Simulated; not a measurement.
# Charge state 0 of V_N-V_Be in Be3N2 (P6_3/mmc), part 3 of 3

Wanted: the geometry of V_N-V_Be at charge 0 in Be3N2 (P6_3/mmc), and the states that it brings. We take a cell of 120 host atoms with 1 N and 1 Be taken out.

Plane-wave PAW DFT, PBEsol and r2SCAN; relaxation and single points of a defect supercell.

So far. Step 3 (Single point): Under PBEsol at the first k-point of a 2×2×2 shifted mesh, the highest filled state is spin up, spread over 19 of 118 atoms, and the lowest empty one, 0.76 eV above it, is spin down, spread over 17 of 118 atoms.

## 4. Single point, r2SCAN

Level of this step: plane-wave PAW DFT, r2SCAN; single point of a neutral defect supercell on the structure relaxed with PBEsol.

r2SCAN on the same structure is run to see how far the result rests on the functional, though not on the errors that semilocal functionals share; the sampling changes too, to one point at (¼, ¼, ¼), so differences hold both changes. This run also reports how far each state near the gap is spread, and the spin density at the nuclei.

The sampling is now one point at (¼, ¼, ¼).

The input, q0_M1.r2scan/input.yaml:

```yaml
crystal:
  checkpoint: "../q0_M1.relax.run"
  host: checkpoint
basis:
  ecutwfc: 500
  xc_grid: 2
hamiltonian:
  xc: r2scan
kpoints:
  mp_grid: { grid: [1, 1, 1], shift: [0.25, 0.25, 0.25] }
magnetization:
  spin_polarized: true
  initial_magnetization: 1
  spin_locking: { lock_magnetization: hard }
scf:
  occupations: { method: fermi_dirac, width: 0.01 }
  max_iter: 80
output:
  forces: true
  eigenvalues: true
  charged_corrections:
    epsilon: [4.54, 4.54, 5.47]
    static_epsilon: [11.71, 11.71, 32.82]
    defect_position: [0.5, 0.583333, 0.539123]
  eigenstates: { localisation: true }
  populations: true
  efg: {}
  band_densities: [{ bands: [v1, v1] }, { bands: [c1, c1] }]
  write_density: true
  write_potential: true
  volumetric_format: npy
  elf: true
checkpoint:
  write: "../q0_M1.r2scan.run"
  compress: false
  write_wavefunctions: false
  write_every: 100000
```

On the command line:

```sh
$ dft run input.yaml --threads 4 --pin off --max-ram 7536MiB --backend cpu --events-out ev --progress --plain --runs-dir out
```

Numbers of over 12 decimals in the logs are rounded to 6 here.

Log:

```text
[...]
Warning: This run holds its total moment fixed (magnetization.spin_locking.lock_magnetization: hard) and mixes its density by anderson or broyden (scf.mixing.algorithm, typed or taken by auto). [...]
[...]
Crystal: 118 atoms, lattice volume = 812.349 Å³
Basis set: ecut = 500 eV, 20549 PW (Γ), exchange–correlation on 144×144×144 points (8 copies of the dense FFT grid, shifted against one another)
Bands: 307, of which v1, the nominal top of the filled ones, is band 189 counted from 1 (188 counted from 0)
Symmetry: 1 space group operations
[...]
k-points: 1
[...]
Starting moments: Σ|m| = 1 μB on 118 of 118 sites
[...]
--- Löwdin populations: 118 sites ---
  site symbol       q [e]    m [muB]
     0     Be      0.5056     0.0000
     1     Be      0.5053     0.0000
[...]
5     Be      0.5668     0.0635
[...]
41     Be      0.5540     0.0555
[...]
47     Be      0.4961    -0.0001
[...]
53      N      6.8591     0.0084
[...]
93     Be      0.5670     0.0626
[...]
98     Be      0.5017    -0.0005
    99     Be      0.5535     0.0546
  [... 4 atoms left out ...]
   104     Be      0.5242     0.0085
  [... 5 atoms left out ...]
   110      N      6.8591     0.0108
  [... 4 atoms left out ...]
   115      N      6.9461     0.0104
  [... 2 atoms left out ...]
  spilling = 0.046509 (of n_electrons = 377.000000)
--- Band densities, each state counted as filled ---
  window                                       electrons  max residual (eV)  cut levels
  bands: [v1, v1]                    1.000000 + 1.000000             3.0e-4           0
  bands: [c1, c1]                    1.000000 + 1.000000             3.2e-4           0
[key lines of the parts left out:]
SCF converged after 14 iterations
Magnetization: 1.0000 μB (189.0000 up, 188.0000 down)
Free energy (F): -24849.522896 eV
Fermi energy:    9.043544 (↑ 10.257654, ↓ 8.563344) eV
```

The job ended after 2.1 min (4 threads of Arm Neoverse V1, shared host; peak memory 3.5 GiB).

Under r2SCAN at one point at (¼, ¼, ¼) the largest force component on this structure is 0.09 eV/Å.

Under r2SCAN at one point at (¼, ¼, ¼), the highest filled state is spin up, spread over 18 of 118 atoms, and the lowest empty one, 1.32 eV above it, is spin down, spread over 16 of 118 atoms.

The atoms' spheres hold 0.31 of the 1 μB, none over 0.03 μB.

Isotropic hyperfine couplings from the contact spin densities (Fermi contact term with core polarisation, no dipolar part), the largest:

```
atom  isotope  distance from the centre (Å)  contact spin density (e/Å³)  A (MHz)
 N24      14N                          3.57                        0.110      5.3
 N83      14N                          3.57                        0.109      5.2
 N85      14N                          3.72                       0.0861      4.1
 N23      14N                          2.95                       0.0769      3.7
N112      14N                          2.96                       0.0734      3.5
```

Spin density in the ab plane at fractional z = 0.539, through the centre, with atoms of Be and N within 0.45 Å of it.

Ten even steps from '0' (-0.002 e/Å³) to '9' (0.071 e/Å³), each cell a mean:
```
0000000000000000000000000000
0000000000000000000000000000
0000011000000000000000000000
0000000000000000000000000000
0000000000000000011000000000
0000000000000000000000000000
0000000000000000000000000110
0000000000100000000000101100
0000000000000001121000200000
0000000000000123442100100000
0000000000012356664100000000
0000000000135688985101000000
0000000001357999862001000000
0000000002589998520010000000
0000011002688763101200000000
0000011002444320012000000000
0011000000100000010111000000
0010000000000000000110000000
0000000112210000000000001000
0000000001100000000000000000
0000000011000000000000000000
0000000121000000000000000000
0000000110000000000000000000
0000000000000000000000000000
```
Columns run along a (9.8 Å), rows up along b (9.8 Å). Atoms in or near the plane, at fractional coordinates: Be at (0.00, 0.17), Be at (0.16, 0.00), Be at (0.31, 0.31), N at (0.00, 0.00), N at (0.17, 0.34), N at (0.33, 0.17), Be at (0.00, 0.67), Be at (0.16, 0.50), Be at (0.33, 0.83), N at (0.00, 0.50), N at (0.16, 0.84), N at (0.32, 0.66), Be at (0.50, 0.16), Be at (0.67, 0.00) and more.

## 5. Outcome

```
charge                                                                     : 0
total moment                                                               : 1.00 μB, locked in the input
energy gained in the first finished relaxation of this state as set up     : 4.53 eV, from the randomly displaced start
largest displacement from the ideal sites (PBEsol)                         : 0.27 Å
atoms nearest to the centre (PBEsol)                                       : Be 1.96, Be 1.97, Be 2.12, N 2.29, N 2.30, N 2.30 Å
highest filled state at the first k-point (PBEsol, 2×2×2 shifted mesh)     : spin up, spread over 19 of 118 atoms
lowest empty state at the first k-point (PBEsol, 2×2×2 shifted mesh)       : 0.76 eV above it, spin down, spread over 17 of 118 atoms
largest contact hyperfine coupling (PBEsol, 2×2×2 shifted mesh)            : -4.7 MHz (9Be, Be102)
highest filled state at the first k-point (r2SCAN, one point at (¼, ¼, ¼)) : spin up, spread over 18 of 118 atoms
lowest empty state at the first k-point (r2SCAN, one point at (¼, ¼, ¼))   : 1.32 eV above it, spin down, spread over 16 of 118 atoms
largest contact hyperfine coupling (r2SCAN, one point at (¼, ¼, ¼))        : 5.3 MHz (14N, N24)
```

At charge 0 the cell relaxes by 4.53 eV from its start (a figure that depends in part on that start) in its first finished relaxation; after the last one (PBEsol) atoms stand up to 0.27 Å from the ideal sites; at the first k-point (PBEsol, 2×2×2 shifted mesh) the highest filled state is spread over 19 of 118 atoms and the lowest empty one lies 0.76 eV above it. place-levels (PBEsol) holds charge 0 at 1 μB, and puts (+1/0) at 1.17 eV (no change of the lowest state) and (0/−1) at 1.05 eV (no change of the lowest state) above the valence top, with a gap of 3.25 eV. The energy fell by 4.527 eV from the randomly displaced start; against the sites as typed, Be48 ends farthest off, by 0.27 Å, once the mean shift is taken out. Limits (PBEsol results): PBEsol makes the gap too small and tends to spread out bound carriers.

[Logs are printed without paths, hosts, clocks, repeated set-up lines and the standing remarks that a program may print on its own settings, such as how far it seeks lower states.]

[Hosts, paths, dates, database ids (printed as entryN), source tags and the programs' standing remarks are cut or masked in the printed files.]

[A defect's name tells the site on which it was built; relaxed atoms can leave that site.]

[For some hosts the program warned that the k-mesh of the response run may be too coarse for force constants and the static dielectric constant; such warnings are not shown here.]
